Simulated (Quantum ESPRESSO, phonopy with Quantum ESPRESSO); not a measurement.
# Heat capacity, zero-point energy and entropy of rock-salt TbP from moments of its phonon spectrum

Terbium phosphide has the rock-salt structure and carries 4f moments on terbium. To isolate the magnetic part of its measured heat capacity, one must first subtract the part due to lattice vibrations. A model with a single characteristic temperature is convenient for this, but it replaces the real phonon spectrum by a simple shape. How much does that cost in the heat capacity at 100 K, the zero-point energy and the entropy at 400 K?

| quantity | symbol | value | unit | origin |
| --- | --- | --- | --- | --- |
| Debye temperature that reproduces the mean square frequency of the computed spectrum | $\Theta_2$ | 379.0 | K | computed [1] |
| geometric mean frequency of the spectrum | $\tilde\nu_{\log}$ | 169.0 | cm⁻¹ | computed [1] |
| temperature for the heat capacity | $T$ | 100 | K | chosen condition |
| temperature for the entropy | $T'$ | 400 | K | chosen condition |
| arithmetic mean frequency of the spectrum | $\langle\tilde\nu\rangle$ | 187.9 | cm⁻¹ | computed [1] |
| highest frequency of the spectrum | $\tilde\nu_{\max}$ | 311.8 | cm⁻¹ | computed [1] |

[1] Computed: Quantum ESPRESSO runs, post-processed by phonopy 4.10.0, DFT PBEsol, scalar-relativistic, plane waves, PseudoDojo norm-conserving, 4f in core pseudopotentials.

Constants: $R$ = 8.3145 J/(mol K); $k_B$ = 8.6173×10⁻⁵ eV/K; $hc/k_B$ = 1.4388 K per cm⁻¹.

The frequency data are moments of one computed harmonic spectrum, obtained at a fixed volume with these settings:

The runs behind the computed values (settings):

| task | program | k mesh | q mesh or supercell | cutoff | occupations | volume an atom (Å³) |
| --- | --- | --- | --- | --- | --- | --- |
| phonons by finite displacements | phonopy with Quantum ESPRESSO | 5×5×5 | 2×2×2 | 42 Ry | mv 0.02 Ry | 22.034 |

## A student's solution, with a mistake in it

*I treat the heat capacity at 100 K with Einstein's model, in which all modes have one frequency. The characteristic temperature of TbP is $\Theta_2=379.0$ K, so*

$$x_E=\frac{\Theta_2}{T}=\frac{379.0}{100}=3.790 .$$

*Einstein's law for a mole of atoms then gives*

$$C_E=3R\,\frac{x_E^2e^{x_E}}{(e^{x_E}-1)^2}
=3\times8.3145\times\frac{3.790^2\,e^{3.790}}{(e^{3.790}-1)^2}
=8.474\ \mathrm{J/(mol\,K)} .$$

*This is about a third of the Dulong-Petit value, so most of the lattice is frozen at 100 K.*

## Tutor's comment: the Debye cut-off is not a typical frequency

Einstein's law is quoted correctly, but the wrong temperature has gone into it. $\Theta_2$ is a Debye temperature and marks the top of a Debye spectrum. The student has placed every oscillator at that top.

The high-temperature limit exposes the slip. A harmonic mode with $x=\hbar\omega/k_BT$ has

$$\frac{C}{k_B}=\frac{x^2e^x}{(e^x-1)^2}=1-\frac{x^2}{12}+\dots$$

For a whole spectrum, $x^2$ becomes the average $\langle x^2\rangle$. Debye's assumption $g\propto\omega^2$ up to $\omega_D$ gives $\langle\omega^2\rangle=\tfrac35\omega_D^2$, and the correction becomes $x_D^2/20$. Two models with the same mean square frequency must share this correction:

$$\frac{x_E^2}{12}=\frac{x_D^2}{20}\quad\Rightarrow\quad x_E=\sqrt{\tfrac35}\,x_D .$$

Setting $x_E=x_D$ violates this at once.

## Heat capacity at 100 K

The reduced Debye temperature is

$$x_D=\frac{379.0}{100}=3.790 .$$

The corrected Einstein calculation is

$$x_E=\sqrt{0.6}\times3.790=2.936,\qquad e^{x_E}=18.84,$$

$$C_E=3\times8.3145\times\frac{2.936^2\times18.84}{17.84^2}=12.73\ \mathrm{J/(mol\,K)} .$$

For the Debye shape, the mode heat capacity is averaged over $g\propto\omega^2$:

$$C_D=\frac{9R}{x_D^3}\,I,\qquad I=\int_0^{x_D}\frac{t^4e^t}{(e^t-1)^2}\,dt .$$

The integral is done by Simpson's rule with eight intervals.

Integrand t⁴eᵗ/(eᵗ − 1)² at 9 even points from 0 to the upper limit (arithmetic):

| t | integrand | Simpson weight |
| --- | --- | --- |
| 0 | 0 | 1 |
| 0.4738 | 0.2203 | 4 |
| 0.9475 | 0.8335 | 2 |
| 1.421 | 1.712 | 4 |
| 1.895 | 2.685 | 2 |
| 2.369 | 3.587 | 4 |
| 2.843 | 4.290 | 2 |
| 3.316 | 4.726 | 4 |
| 3.790 | 4.880 | 1 |

One third of the step times the weighted sum is

$$\begin{aligned}
I=\frac{3.790}{3\times8}\big[&0+4(0.2203+1.712+3.587+4.726)\\
&+2(0.8335+2.685+4.290)+4.880\big]=9.708 ,
\end{aligned}$$

and therefore

$$C_D=\frac{9\times8.3145\times9.708}{3.790^3}=13.34\ \mathrm{J/(mol\,K)} .$$

## Zero-point energy and the mean frequency

Each mode contributes $\tfrac12\hbar\omega$, and there are three modes an atom. The Debye shape has $\langle\omega\rangle=\tfrac34\omega_D$, so

$$Z=\tfrac32\hbar\langle\omega\rangle=\tfrac98k_B\Theta_2
=\tfrac98\times8.6173\times10^{-5}\times379.0\times10^3=36.74\ \mathrm{meV}$$

an atom, where $10^3$ converts eV to meV.

The assumed mean can be tested directly. The cut-off belonging to $\Theta_2$ is

$$\tilde\nu_D=\frac{379.0}{1.4388}=263.4\ \mathrm{cm^{-1}} .$$

The computed mean, 187.9 cm⁻¹, is 0.713 of this cut-off, whereas the Debye shape requires 0.75. At a fixed mean square, a lower mean implies a larger variance, $\langle\omega^2\rangle-\langle\omega\rangle^2$. The spectrum of TbP is therefore broader than Debye's.

## Entropy at 400 K

Integrating $C/T$ for a harmonic mode and averaging over the spectrum gives the high-temperature series, here cut after its first quantum correction:

$$S=3R\left[1+\ln\frac{k_BT'}{\hbar\omega_{\log}}+\frac{\langle x^2\rangle}{24}\right],
\qquad \langle x^2\rangle=\frac35\left(\frac{\Theta_2}{T'}\right)^2 .$$

With numbers, the correction is $0.6\times(379.0/400)^2/24=0.02244$, and

$$S=3\times8.3145\left[1+\ln\frac{400}{1.4388\times169.0}+0.02244\right]
=37.92\ \mathrm{J/(mol\,K)} .$$

This is not a one-parameter estimate, since it uses both the geometric mean and the mean square frequency. For a Debye shape $\langle\ln\omega\rangle=\ln\omega_D-\tfrac13$, so the Debye temperature that gives the right high-temperature entropy is

$$\Theta_0=e^{1/3}\times1.4388\times169.0=339.4\ \mathrm{K} .$$

$\Theta_2$ is about 12% higher. Since the leading term gives $dS=-3R\,d\Theta/\Theta$, a Debye model using $\Theta_2$ alone would put the entropy too low by roughly 3 J/(mol K).

## What the shape of the spectrum costs

| step | symbol | value | unit |
| --- | --- | --- | --- |
| reduced Debye temperature | $x_D$ | 3.790 | – |
| integral of t⁴eᵗ/(eᵗ − 1)² from 0 to the upper limit | $I$ | 9.708 | – |
| Debye heat capacity, a mole of atoms | $C_D$ | 13.34 | J/(mol K) |
| reduced Einstein temperature with the same second moment | $x_E$ | 2.936 | – |
| Einstein heat capacity | $C_E$ | 12.73 | J/(mol K) |
| zero-point energy an atom, Debye shape | $Z$ | 36.74 | meV |
| entropy by the high-temperature series, a mole of atoms | $S$ | 37.92 | J/(mol K) |
| Debye temperature that would give the same high-temperature entropy | $\Theta_0$ | 339.4 | K |
| Debye cut-off that belongs to Θ₂, to hold against the highest and (times ¾) the mean frequency | $\tilde\nu_D$ | 263.4 | cm⁻¹ |

The reference is the sum over the full harmonic spectrum from which the moments were taken. The comparison therefore tests the replacement of that spectrum by a simple shape, and leaves the density functional untested.

| quantity | this estimate | held against | unit | estimate less reference |
| --- | --- | --- | --- | --- |
| Debye heat capacity at 100 K, against the sum over the full harmonic spectrum | 13.34 | 14.31 (a) | J/(mol K) | −0.97 (−6.8 %) |
| Einstein heat capacity at 100 K, against the sum over the full harmonic spectrum | 12.73 | 14.31 (a) | J/(mol K) | −1.58 (−11.0 %) |
| zero-point energy an atom, against the sum over the full harmonic spectrum | 36.74 | 34.96 (a) | meV | +1.8 (+5.1 %) |
| entropy at 400 K, against the sum over the full harmonic spectrum | 37.92 | 37.94 (a) | J/(mol K) | −0.020 (−0.1 %) |

(a) Full calculation, as in [1].

At 100 K the Debye model is 6.8% low and the Einstein model 11.0% low. The sign of the Einstein error can be proved. The mode heat capacity can be written as

$$\frac{C}{k_B}=\left[\frac{x/2}{\sinh(x/2)}\right]^2=\prod_{n=1}^{\infty}\left(1+\frac{x^2}{4\pi^2n^2}\right)^{-2}.$$

Every factor is positive, decreasing and convex in $x^2$, and so is the product. The average over any spectrum is then at least the value at the average $x^2$, which is Einstein's result. Spreading the frequencies raises the heat capacity because the soft modes gain more than the stiff ones lose.

The zero-point energy is 5.1% too high, and the ratio 0.713 against 0.75 accounts for this miss. The broad spectrum comes largely from the mass difference. Terbium is about five times as heavy as phosphorus, while the full calculation gives similar restoring forces on the two atoms. It shows terbium dominating the low acoustic branches and phosphorus the high optical ones, with a gap between them that the Debye shape lacks. The highest frequency, 311.8 cm⁻¹, indeed lies well above the Debye cut-off.

The entropies agree, as they should: the series holds for any harmonic spectrum and was given the moments of this one.

For TbP, then, a Debye model with $\Theta_2$ alone is good to about 5–7% in all three quantities. That is enough for an estimate, but poor for a magnetic subtraction. The Debye shortfall at 100 K is about 2 J/(mol K) for a mole of TbP, and it would be counted as magnetic heat capacity.

## The next calculation: a lattice that expands

The full harmonic sum already removes the shape error. The next improvement is a quasi-harmonic calculation, with phonons computed at several volumes. For ordinary thermal expansion, the modes soften as the lattice grows. This would raise the entropy at 400 K, raise the constant-pressure heat capacity at 100 K slightly, and lower the zero-point energy a little. A softening of 2% would add roughly 0.5 J/(mol K) to the entropy, far more than the difference between the two harmonic values.

Wall times in the study that this comes from, which may hold more runs than are used here (Quantum ESPRESSO's pw.x, PBEsol, TbP, cutoff 42 Ry), on shared hosts:

| run | atoms | k-mesh | supercell | hardware | runs | wall time |
| --- | --- | --- | --- | --- | --- | --- |
| SCF | 2 | 6×6×6 | – | 4 MPI ranks of Arm Neoverse V1 | 1 | 1.9 s |
| cell relaxation | 2 | 10×10×10 | – | 4 MPI ranks of Arm Neoverse V1 | 1 | 17 s |
| SCF | 2 | 10×10×10 | – | 4 MPI ranks of Arm Neoverse V1 | 1 | 5.2 s |
| SCF | 16 in the unit cell | 5×5×5 | 2×2×2 | 1 thread of Arm Neoverse V1 | 2 | 17 to 18 min each |

[Starting structures of one or more of these runs were taken from the Crystallography Open Database.]

[This study's Quantum ESPRESSO runs used version 7.5.]
